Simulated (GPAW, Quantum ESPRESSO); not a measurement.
# CaIn (Pm-3m): the In K absorption edge

Aim: the In K edge of CaIn (Pm-3m) by two routes, a Lanczos recursion (XSpectra) and a sum over empty bands (GPAW), to see which features are robust.

Calculated with Quantum ESPRESSO 7.5; core-hole supercells, plane-wave PAW LDA (first program; GPAW 26.7.0 follows as the second).

## Step 1: Set-up

Symmetry: Pm-3m, No. 221, cubic system. The conventional cell has a = 3.843 Å, b = 3.843 Å, c = 3.843 Å, α = 90.00°, β = 90.00°, γ = 90.00°. Nearest to In lie 8 Ca at 3.33 Å. Nearest to Ca lie 8 In at 3.33 Å. Farther neighbours are not listed.

## Step 2: The field without a hole (Quantum ESPRESSO)

A plain self-consistent run shows whether there is a gap, which decides the set-up of the core-hole run.

Contents of scf.in:

```
&control
   calculation='scf', prefix='x', pseudo_dir='../pp', outdir='tmp', tprnfor=.true.
/
&system
   ibrav=0, nat=2, ntyp=2, nbnd=16
   ecutwfc=45, ecutrho=310
   occupations='smearing', smearing='mv', degauss=0.015
/
&electrons
   conv_thr=2.0e-08, electron_maxstep=120
   mixing_beta=0.5
/
ATOMIC_SPECIES
In3 1.0 In.lda-dn-kjpaw.UPF
Ca 1.0 Ca.lda-spn-kjpaw.UPF
CELL_PARAMETERS angstrom
  3.84336532 0.00000000 0.00000000
  0.00000000 3.84336532 0.00000000
  0.00000000 0.00000000 3.84336532
ATOMIC_POSITIONS crystal
In3  0.50000000 0.50000000 0.50000000
Ca   0.00000000 0.00000000 0.00000000
K_POINTS automatic
7 7 7 0 0 0
```

Contents of In.lda-dn-kjpaw.ld1.in:

```
&input
   title='In', zed=49., rel=1, iswitch=3, dft='PZ',
   config='[Kr] 5s2 5p1 4d10'
/
&inputp
   file_pseudopw='In.lda-dn-kjpaw.UPF', author='',
   lpaw=.true.,
   pseudotype=3,
   lloc=-1,
   rcloc=1.9,
   which_augfun='PSQ',
   rmatch_augfun_nc=.true.,
   nlcc=.true.,
   new_core_ps=.true.,
   rcore=1.2,
   tm=.true.,
   lgipaw_reconstruction=.true., use_paw_as_gipaw=.true.
/
6
5S  1  0  2.00  0.00  1.80  2.00  0.0
5S  1  0  0.00  3.00  1.80  2.00  0.0
5P  2  1  1.00  0.00  1.90  2.50  0.0
5P  2  1  0.00  6.00  1.90  2.50  0.0
4D  3  2 10.00  0.00  1.40  1.70  0.0
4D  3  2  0.00  5.00  1.40  1.70  0.0
```

Contents of Ca.lda-spn-kjpaw.ld1.in:

```
&input
   title='Ca', zed=20., rel=1, iswitch=3, dft='PZ',
   config='[Ar] 4s2 4p0 3d-1'
/
&inputp
   file_pseudopw='Ca.lda-spn-kjpaw.UPF', author='',
   lpaw=.true.,
   pseudotype=3,
   lloc=-1,
   rcloc=1.5,
   which_augfun='PSQ',
   rmatch_augfun_nc=.true.,
   nlcc=.true.,
   new_core_ps=.true.,
   rcore=1.0,
   tm=.true.,
   lgipaw_reconstruction=.true., use_paw_as_gipaw=.true.
/
6
3S  1  0  2.00  0.00  1.20  1.30  0.0
4S  2  0  2.00  0.00  1.20  1.30  0.0
3P  2  1  6.00  0.00  1.40  1.60  0.0
4P  3  1  0.00  0.00  1.40  1.60  0.0
3D  3  2  0.00  0.05  1.20  1.70  0.0
3D  3  2  0.00  1.00  1.20  1.70  0.0
```

On the command line:

```bash
$ OMP_NUM_THREADS=1 mpirun --oversubscribe --bind-to none -np 4 pw.x -nk 4 -in scf.in > scf.out
```

Output:

```text
     [... banner and references ...]
using ibrav=0 with symmetry is DISCOURAGED, use correct ibrav instead

     G-vector sticks info
     --------------------

     Using Slab Decomposition

     bravais-lattice index     =            0
     lattice parameter (alat)  =       7.2629  a.u.
     unit-cell volume          =     383.1172 (a.u.)^3
     number of atoms/cell      =            2
     number of atomic types    =            2
     number of electrons       =        23.00
     number of Kohn-Sham states=           16
     kinetic-energy cutoff     =      45.0000  Ry
     charge density cutoff     =     310.0000  Ry
     scf convergence threshold =      2.0E-08
     mixing beta               =       0.5000
     number of iterations used =            8  plain     mixing
     Exchange-correlation= SLA  PZ   NOGX NOGC
                           (   1   1   0   0   0   0   0)

     celldm(1)=   7.262908  celldm(2)=   0.000000  celldm(3)=   0.000000
     celldm(4)=   0.000000  celldm(5)=   0.000000  celldm(6)=   0.000000

     crystal axes: (cart. coord. in units of alat)
               a(1) = (   1.000000   0.000000   0.000000 )
               a(2) = (   0.000000   1.000000   0.000000 )
               a(3) = (   0.000000   0.000000   1.000000 )

     reciprocal axes: (cart. coord. in units 2 pi/alat)
               b(1) = (  1.000000  0.000000  0.000000 )
               b(2) = (  0.000000  1.000000  0.000000 )
               b(3) = (  0.000000  0.000000  1.000000 )

     PseudoPot. #1 for In:     Pseudo is Projector augmented-wave + core cor, Zval = 13.0

     PseudoPot. #2 for Ca:     Pseudo is Projector augmented-wave + core cor, Zval = 10.0

     atomic species   valence    mass     pseudopotential
     In3              13.00     1.00000     In( 1.00)
     Ca               10.00     1.00000     Ca( 1.00)

     48 Sym. Ops., with inversion, found

   Cartesian axes

     site n.     atom                  positions (alat units)
         1        In3    tau(   1) = (   0.5000000   0.5000000   0.5000000  )
         2        Ca     tau(   2) = (   0.0000000   0.0000000   0.0000000  )

     number of k points=    20  Marzari-Vanderbilt smearing, width (Ry)=  0.0150
                       cart. coord. in units 2pi/alat
        k(    1) = (   0.0000000   0.0000000   0.0000000), wk =   0.0058309
        k(    2) = (   0.0000000   0.0000000   0.1428571), wk =   0.0349854
        k(    3) = (   0.0000000   0.0000000   0.2857143), wk =   0.0349854
        k(    4) = (   0.0000000   0.0000000   0.4285714), wk =   0.0349854
        k(    5) = (   0.0000000   0.1428571   0.1428571), wk =   0.0699708
[...]
k(   18) = (   0.2857143   0.2857143   0.4285714), wk =   0.1399417
        k(   19) = (   0.2857143   0.4285714   0.4285714), wk =   0.1399417
        k(   20) = (   0.4285714   0.4285714   0.4285714), wk =   0.0466472

     Dense  grid:    35513 G-vectors     FFT dimensions: (  45,  45,  45)

     Smooth grid:    15515 G-vectors     FFT dimensions: (  32,  32,  32)

     Initial potential from superposition of free atoms

     starting charge      22.9931, renormalised to      23.0000
     Starting wfcs are   17 randomized atomic wfcs
     Checking if some PAW data can be deallocated...

     per-process dynamical memory:    54.3 Mb

     Self-consistent Calculation

     iteration #  1     ecut=    45.00 Ry     beta= 0.50
     Davidson diagonalization with overlap
     ethr =  1.00E-02,  avg # of iterations =  9.2

     Threshold (ethr) on eigenvalues was too large:
     Diagonalizing with lowered threshold

     Davidson diagonalization with overlap
     ethr =  5.89E-05,  avg # of iterations = 12.2

     total energy              =    -530.60149968 Ry
     estimated scf accuracy    <       0.01551700 Ry

     iteration #  2     ecut=    45.00 Ry     beta= 0.50
     Davidson diagonalization with overlap
     ethr =  6.75E-05,  avg # of iterations =  2.4

     total energy              =    -530.60471382 Ry
     estimated scf accuracy    <       0.00138413 Ry

     iteration #  3     ecut=    45.00 Ry     beta= 0.50
     Davidson diagonalization with overlap
     ethr =  6.02E-06,  avg # of iterations =  7.2

     total energy              =    -530.60485360 Ry
     estimated scf accuracy    <       0.00036605 Ry

     iteration #  4     ecut=    45.00 Ry     beta= 0.50
     Davidson diagonalization with overlap
     ethr =  1.59E-06,  avg # of iterations =  6.0

     total energy              =    -530.60489795 Ry
     estimated scf accuracy    <       0.00002764 Ry

     iteration #  5     ecut=    45.00 Ry     beta= 0.50
     Davidson diagonalization with overlap
     ethr =  1.20E-07,  avg # of iterations =  4.4

     total energy              =    -530.60490799 Ry
     estimated scf accuracy    <       0.00000103 Ry

     iteration #  6     ecut=    45.00 Ry     beta= 0.50
     Davidson diagonalization with overlap
     ethr =  4.46E-09,  avg # of iterations =  5.8

     total energy              =    -530.60490908 Ry
     estimated scf accuracy    <       0.00000079 Ry

     iteration #  7     ecut=    45.00 Ry     beta= 0.50
     Davidson diagonalization with overlap
     ethr =  3.45E-09,  avg # of iterations =  1.1

     total energy              =    -530.60490885 Ry
     estimated scf accuracy    <       0.00000033 Ry

     iteration #  8     ecut=    45.00 Ry     beta= 0.50
     Davidson diagonalization with overlap
     ethr =  1.45E-09,  avg # of iterations =  4.2

     total energy              =    -530.60490900 Ry
     estimated scf accuracy    <       0.00000011 Ry

     iteration #  9     ecut=    45.00 Ry     beta= 0.50
     Davidson diagonalization with overlap
     ethr =  4.64E-10,  avg # of iterations =  2.6

     End of self-consistent calculation

          k = 0.0000 0.0000 0.0000 (  1935 PWs)   bands (ev):

   -32.5618 -13.7836 -13.7836 -13.7836  -5.8880  -5.8880  -5.8124  -5.8124
    -5.8124   0.9174   9.5267   9.5269  11.2924  11.2924  11.2924  12.3925

          k = 0.0000 0.0000 0.1429 (  1951 PWs)   bands (ev):

   -32.5605 -13.8043 -13.7822 -13.7822  -5.8865  -5.8688  -5.8170  -5.8170
    -5.8115   1.1353   8.6715   9.6051  10.8837  10.8837  11.2217  12.9884

          k = 0.0000 0.0000 0.2857 (  1956 PWs)   bands (ev):

   -32.5577 -13.8504 -13.7790 -13.7790  -5.8827  -5.8271  -5.8271  -5.8253
[...]
k = 0.0000 0.0000 0.4286 (  1952 PWs)   bands (ev):

[...]
k = 0.0000 0.1429 0.1429 (  1945 PWs)   bands (ev):

[...]
k = 0.2857 0.2857 0.4286 (  1947 PWs)   bands (ev):

[...]
k = 0.2857 0.4286 0.4286 (  1950 PWs)   bands (ev):

[...]
-5.7332   4.2783   7.1151   7.1379   9.1587  10.4234  11.5009  11.5210

          k = 0.4286 0.4286 0.4286 (  1944 PWs)   bands (ev):

   -32.5432 -13.8607 -13.8606 -13.8606  -5.8683  -5.8643  -5.8643  -5.7325
    -5.7325   5.0263   7.0994   7.0994   7.7873  11.3424  11.5978  11.5979

     the Fermi energy is     8.1789 ev

!    total energy              =    -530.60490901 Ry
     total all-electron energy =    -13110.737900 Ry
     estimated scf accuracy    <          5.4E-09 Ry
     smearing contrib. (-TS)   =       0.00017578 Ry
     internal energy E=F+TS    =    -530.60508479 Ry

     The total energy is F=E-TS. E is the sum of the following terms:
     one-electron contribution =     -67.81848473 Ry
     hartree contribution      =      48.18021432 Ry
     xc contribution           =     -57.42532462 Ry
     ewald contribution        =    -133.79439668 Ry
     one-center paw contrib.   =    -319.74709309 Ry

     convergence has been achieved in   9 iterations

     Forces acting on atoms (cartesian axes, Ry/au):

     atom    1 type  1   force =     0.00000000    0.00000000    0.00000000
     atom    2 type  2   force =     0.00000000    0.00000000    0.00000000

     Total force =     0.000000     Total SCF correction =     0.000000

     XML data file, charge density, pseudopotentials, collected wavefunctions

=------------------------------------------------------------------------------=
   JOB DONE.
=------------------------------------------------------------------------------=
```

The job ended after 3.8 s (4 MPI ranks of Arm Neoverse V2, shared host; peak memory 0.09 GiB; 15 s of CPU time).

Absorbing atoms carry a label of their own (element plus a letter or digit), as the spectrum program needs them as separate species.

On this mesh the highest filled and lowest empty levels lie 0.46 eV apart, but the smearing tails reach them, so the set-up went on as for a metal, with the excited electron kept in a neutral cell.

## Step 3: Spectrum without a core hole, In atom 1 (Quantum ESPRESSO)

This cheap baseline ignores the attraction of the hole: it shows the absorber's empty states as they are in the ground state.

The absorber has 8 Ca at 3.33 Å and 6 In at 3.84 Å (cube and octahedron, as in bcc, site symmetry m-3m).

Contents of xspectra.in:

```
&input_xspectra
   calculation='xanes_dipole', edge='K'
   prefix='x', outdir='tmp', xiabs=1, xe0=8.1789
   xonly_plot=.false., x_save_file='xanes.sav'
   xniter=3000, xcheck_conv=20, xerror=0.005
   xcoordcrys=.false., xepsilon(1)=1, xepsilon(2)=0, xepsilon(3)=0
/
&plot
   xnepoint=501, xemin=-10, xemax=70, terminator=.true., cut_occ_states=.true.
   xgamma=0.4
/
&pseudos
   filecore='../In.wfc'
/
&cut_occ
   cut_desmooth=0.1, cut_stepl=0.05, cut_stepu=0.05, cut_ierror=1e-5
/
6 6 6 0 0 0
```

On the command line:

```bash
$ OMP_NUM_THREADS=1 mpirun --oversubscribe --bind-to none -np 4 xspectra.x -nk 4 -in xspectra.in > xspectra.out
```

Output:

```text
     [... banner and references ...]
Reading input_file

     calculation: xanes_dipole

     xepsilon  [cartesian coordinates]:   1.000000   0.000000   0.000000

     xonly_plot: FALSE
        => complete calculation: Lanczos + spectrum plot

     filecore (core-wavefunction file): ../In.wfc

     main plot parameters:
        cut_occ_states: TRUE
        gamma_mode:  constant
        -> using xgamma [eV]:  0.40
        xemin [eV]: -10.00
        xemax [eV]:  70.00
        xnepoint:  501
        xe0 [eV]:   8.178900 (energy zero read in input file)

[...]
x_save_file name:
     ->  xanes.sav
     x_save_file version:  2

     ... End STEP 1 ...

     ... Begin STEP 2 ...

     The spectrum is calculated using the following parameters:
        xe0 [eV]:    8.1789
        the occupied states are elimintate from the spectrum
        xemin [eV]: -10.00
        xemax [eV]:  70.00
        xnepoint:  501
        constant broadening parameter [eV]:    0.400
        Core level energy [eV]: -0.2794E+05
         (from electron binding energy of neutral atoms in X-ray data booklet)

     Cross-section successfully written in xanes.dat

     ... End STEP 2 ...

                                END JOB XSpectra
```

It took 13 s on 4 MPI ranks; peak memory 0.08 GiB.

The core hole lives too briefly for so narrow a line (tabulated full width 7.9 eV). The run keeps xgamma small, and the tables are broadened afterwards: Lorentzian half width 3.96 eV (not a setting of the program: the run's 0.4 eV curve was folded afterwards with a further Lorentzian).

The In K spectrum, In atom 1, no core hole (energy from the energy zero of the input (xe0, at the border of filled and empty states); intensity scaled to a mean of 1 over the first 20 eV; folded afterwards to Lorentzian half width 3.96 eV; the points at xe0, where the cut of filled states can leave a spike, are interpolated):

```tsv
E (eV)	intensity
-2.0	0.41
-1.5	0.45
-1.0	0.49
-0.5	0.54
0.0	0.59
0.5	0.63
1.0	0.68
1.5	0.72
2.0	0.75
2.5	0.79
3.0	0.82
3.5	0.85
4.0	0.88
4.5	0.91
5.0	0.94
5.5	0.97
6.0	1.00
6.5	1.03
7.0	1.05
7.5	1.06
8.0	1.07
8.5	1.08
9.0	1.09
9.5	1.09
10.0	1.09
10.5	1.09
11.0	1.08
11.5	1.08
12.0	1.08
12.5	1.07
13.0	1.07
13.5	1.07
14.0	1.07
14.5	1.07
15.0	1.08
15.5	1.08
16.0	1.09
16.5	1.09
17.0	1.10
17.5	1.11
18.0	1.11
18.5	1.11
19.0	1.11
19.5	1.11
20.0	1.11
20.5	1.10
21.0	1.10
21.5	1.10
22.0	1.10
22.5	1.10
23.0	1.11
23.5	1.11
24.0	1.12
24.5	1.13
25.0	1.13
25.5	1.14
26.0	1.15
26.5	1.16
27.0	1.17
27.5	1.17
28.0	1.18
28.5	1.18
29.0	1.18
29.5	1.18
30.0	1.17
30.5	1.16
31.0	1.14
31.5	1.13
32.0	1.12
```

Main maxima below 30 eV (height): 9.7 eV (1.09) and 28.7 eV (1.18). A K edge sees empty p states on the absorber.

## Step 4: Supercell without a hole, the energy reference (Quantum ESPRESSO)

The photon energy needs a difference of total energies, so the cell and mesh of the coming hole run are first run without a hole.

Contents of scf.in:

```
&control
   calculation='scf', prefix='x', pseudo_dir='../pp', outdir='tmp', tprnfor=.true.
/
&system
   ibrav=0, nat=4, ntyp=2, nbnd=28
   ecutwfc=45, ecutrho=310
   occupations='smearing', smearing='mv', degauss=0.015
/
&electrons
   conv_thr=4.0e-08, electron_maxstep=120
   mixing_beta=0.5
/
ATOMIC_SPECIES
In 1.0 In.lda-dn-kjpaw.UPF
Ca 1.0 Ca.lda-spn-kjpaw.UPF
CELL_PARAMETERS angstrom
  3.84336532 0.00000000 3.84336532
  0.00000000 3.84336532 3.84336532
  -3.84336532 -3.84336532 0.00000000
ATOMIC_POSITIONS crystal
In   0.25000000 0.25000000 0.75000000
In   0.75000000 0.75000000 0.25000000
Ca   0.00000000 0.00000000 0.00000000
Ca   0.50000000 0.50000000 0.50000000
K_POINTS automatic
6 6 6 0 0 0
```

On the command line:

```bash
$ OMP_NUM_THREADS=1 mpirun --oversubscribe --bind-to none -np 4 pw.x -nk 4 -in scf.in > scf.out
```

Output:

```text
     [... banner and references ...]
[banner, memory and clock lines left out]
Found identity + ( -0.5000 -0.5000  0.5000) symmetry
     This is a supercell, fractional translations are disabled
     using ibrav=0 with symmetry is DISCOURAGED, use correct ibrav instead

     G-vector sticks info

     bravais-lattice index     =            0
     lattice parameter (alat)  =      10.2713  a.u.
     unit-cell volume          =     766.2343 (a.u.)^3
[...]
convergence has been achieved in  10 iterations

     Forces acting on atoms (cartesian axes, Ry/au):

     atom    1 type  1   force =     0.00000000   -0.00000000    0.00000000
     atom    2 type  1   force =    -0.00000000    0.00000000   -0.00000000
     atom    3 type  2   force =     0.00000000    0.00000000    0.00000000
     atom    4 type  2   force =    -0.00000000   -0.00000000    0.00000000

     Total force =     0.000000     Total SCF correction =     0.000000

     XML data file, charge density, pseudopotentials, collected wavefunctions
[key lines of the parts left out:]
!    total energy              =   -1061.20638714 Ry
the Fermi energy is     8.3722 ev
```

The job ended after 15 s (4 MPI ranks; peak memory 0.15 GiB).

Reference energy: -356761.306 eV with the cores included.

## Step 5: The atom with a core hole (Quantum ESPRESSO)

The frozen core must hold the hole, so the absorber gets a data set of its own.

Contents of In.lda-dn-kjpaw-1sch.ld1.in:

```
&input
   title='In', zed=49., rel=1, iswitch=3, dft='PZ',
   config='1s1 2s2 2p6 3s2 3p6 3d10 4s2 4p6 5s2 5p2 4d10'
/
&inputp
   file_pseudopw='In.lda-dn-kjpaw-1sch.UPF', author='',
   lpaw=.true.,
   pseudotype=3,
   lloc=-1,
   rcloc=1.9,
   which_augfun='PSQ',
   rmatch_augfun_nc=.true.,
   nlcc=.true.,
   new_core_ps=.true.,
   rcore=1.2,
   tm=.true.,
   zval=14,
   lgipaw_reconstruction=.true., use_paw_as_gipaw=.true.
/
6
5S  1  0  2.00  0.00  1.80  2.00  0.0
5S  1  0  0.00  3.00  1.80  2.00  0.0
5P  2  1  2.00  0.00  1.90  2.50  0.0
5P  2  1  0.00  6.00  1.90  2.50  0.0
4D  3  2  10.00  0.00  1.40  1.70  0.0
4D  3  2  0.00  5.00  1.40  1.70  0.0
```

On the command line:

```bash
$ ld1.x < In.lda-dn-kjpaw-1sch.ld1.in > In.lda-dn-kjpaw-1sch.ld1.out
```

Output:

```text
     [... banner and references ...]
PAW data will be used for GIPAW calculation
     --------------------------- All-electron run ----------------------------

     In
     scalar relativistic calculation

     atomic number is 49.00
     dft =PZ   lsd =0 sic =0 latt =0  beta=0.20 tr2=1.0E-14
     Exchange-correlation= PZ
                           (   1   1   0   0   0   0   0)
     mesh =1241 r(mesh) = 100.30140 a.u. xmin = -7.00 dx = 0.01250
     1 Ry =  13.60569312 eV, c = 137.03599908

     n l     nl                  e(Ry)          e(Ha)          e(eV)
     1 0     1S 1( 1.00)     -2084.6193     -1042.3097    -28362.6907
     2 0     2S 1( 2.00)      -317.4475      -158.7237     -4319.0931
     2 1     2P 1( 6.00)      -288.3045      -144.1523     -3922.5831
[...]
3 2     3D 1(10.00)       -34.9086       -17.4543      -474.9561
[...]
4 2     4D 1(10.00)        -1.9202        -0.9601       -26.1251

     final scf error:  8.8E-15 reached in  46 iterations

     Etot =   -9693.024261 Ry,   -4846.512130 Ha, -131880.313523 eV

     Ekin =   10032.234067 Ry,    5016.117034 Ha,  136495.498058 eV
     Encl =  -23921.665279 Ry,  -11960.832640 Ha, -325470.836777 eV
     Eh   =    4475.232259 Ry,    2237.616130 Ha,   60888.636773 eV
     Exc  =    -278.825308 Ry,    -139.412654 Ha,   -3793.611577 eV

     normalization and overlap integrals

     s(1S/1S) =  1.000000  <r> =   0.0295  <r2> =    0.0012  r(max) =   0.0192
     s(1S/2S) = -0.012882
     s(1S/3S) = -0.005388
     s(1S/4S) = -0.002409
[...]
s(2S/2S) =  1.000000  <r> =   0.1268  <r2> =    0.0189  r(max) =   0.1076
[...]
s(2P/2P) =  1.000000  <r> =   0.1099  <r2> =    0.0147  r(max) =   0.0849
[...]
Encl =  -23921.665279 Ry,  -11960.832640 Ha, -325470.836777 eV
     Eh   =    4475.232259 Ry,    2237.616130 Ha,   60888.636773 eV
     Exc  =    -278.825308 Ry,    -139.412654 Ha,   -3793.611577 eV

     normalization and overlap integrals

[...]
s(3S/5S) = -0.000299
[...]
s(3P/5P) = -0.000195
     s(3D/3D) =  1.000000  <r> =   0.3146  <r2> =    0.1175  r(max) =   0.2517
     s(3D/4D) = -0.000526
     s(4S/4S) =  1.000000  <r> =   0.8239  <r2> =    0.7687  r(max) =   0.7469
     s(4S/5S) = -0.000186
     s(4P/4P) =  1.000000  <r> =   0.8868  <r2> =    0.8996  r(max) =   0.7852
     s(4P/5P) = -0.000119
     s(5S/5S) =  1.000000  <r> =   2.4028  <r2> =    6.6024  r(max) =   2.0303
     s(5P/5P) =  1.000000  <r> =   3.2180  <r2> =   12.1293  r(max) =   2.5426
     s(4D/4D) =  1.000000  <r> =   1.0989  <r2> =    1.4388  r(max) =   0.8897

     ------------------------ End of All-electron run ------------------------

     ---------------------- Testing the pseudopotential ----------------------

     In
     scalar relativistic calculation

     atomic number is 49.00   valence charge is 14.00
     dft = SLA  PZ   NOGX NOGC   lsd =0 sic =0 latt =0  beta=0.20 tr2=1.0E-14
     mesh =1241 r(mesh) = 100.30140 xmin = -7.00 dx = 0.01250

     n l     nl             e AE (Ry)        e PS (Ry)    De AE-PS (Ry)
     1 0     5S   1( 2.00)       -0.78260       -0.78260        0.00000
     2 1     5P   1( 2.00)       -0.28622       -0.28622        0.00000
     3 2     4D   1(10.00)       -1.92016       -1.92016        0.00000

     eps = 5.8E-16  iter =  4

     Etot =   -9693.024261 Ry,   -4846.512130 Ha, -131880.313523 eV
     Etotps =  -391.239720 Ry,    -195.619860 Ha,   -5323.087568 eV

     Ekin =     258.038315 Ry,     129.019157 Ha,    3510.790127 eV
     Encl =    -491.358743 Ry,    -245.679371 Ha,   -6685.276270 eV
     Ehrt =     120.906007 Ry,      60.453004 Ha,    1645.010031 eV
     Ecxc =    -278.825299 Ry,    -139.412650 Ha,   -3793.611457 eV
     (Ecc =     -23.858542 Ry,     -11.929271 Ha,    -324.612007 eV)

     ---------------------- End of pseudopotential test ----------------------
```

It took 0.8 s on 1 MPI rank; peak memory 0.13 GiB.

Removing the core electron and adding it to the valence shell costs the free atom 28025.9 eV.

[end of part 1 of 4]

[Banner, clock and machine lines of the logs are left out without a mark of their own.]

[Logs are printed without paths, hosts, clocks, repeated set-up lines and the standing remarks that a program may print on its own settings, such as how far it seeks lower states.]

[Hosts, paths, dates, database ids (printed as entryN), source tags and the programs' standing remarks are cut or masked in the printed files.]

[Lists of maxima count a maximum above −3 eV only where it reaches 4 % of the highest in the window and stands out from its surroundings by 2 % of it (1.5 % where it reaches 55 %); shoulders and weaker maxima are passed over, and of the rest the first, up to two pre-edge ones and the few strongest are named.]
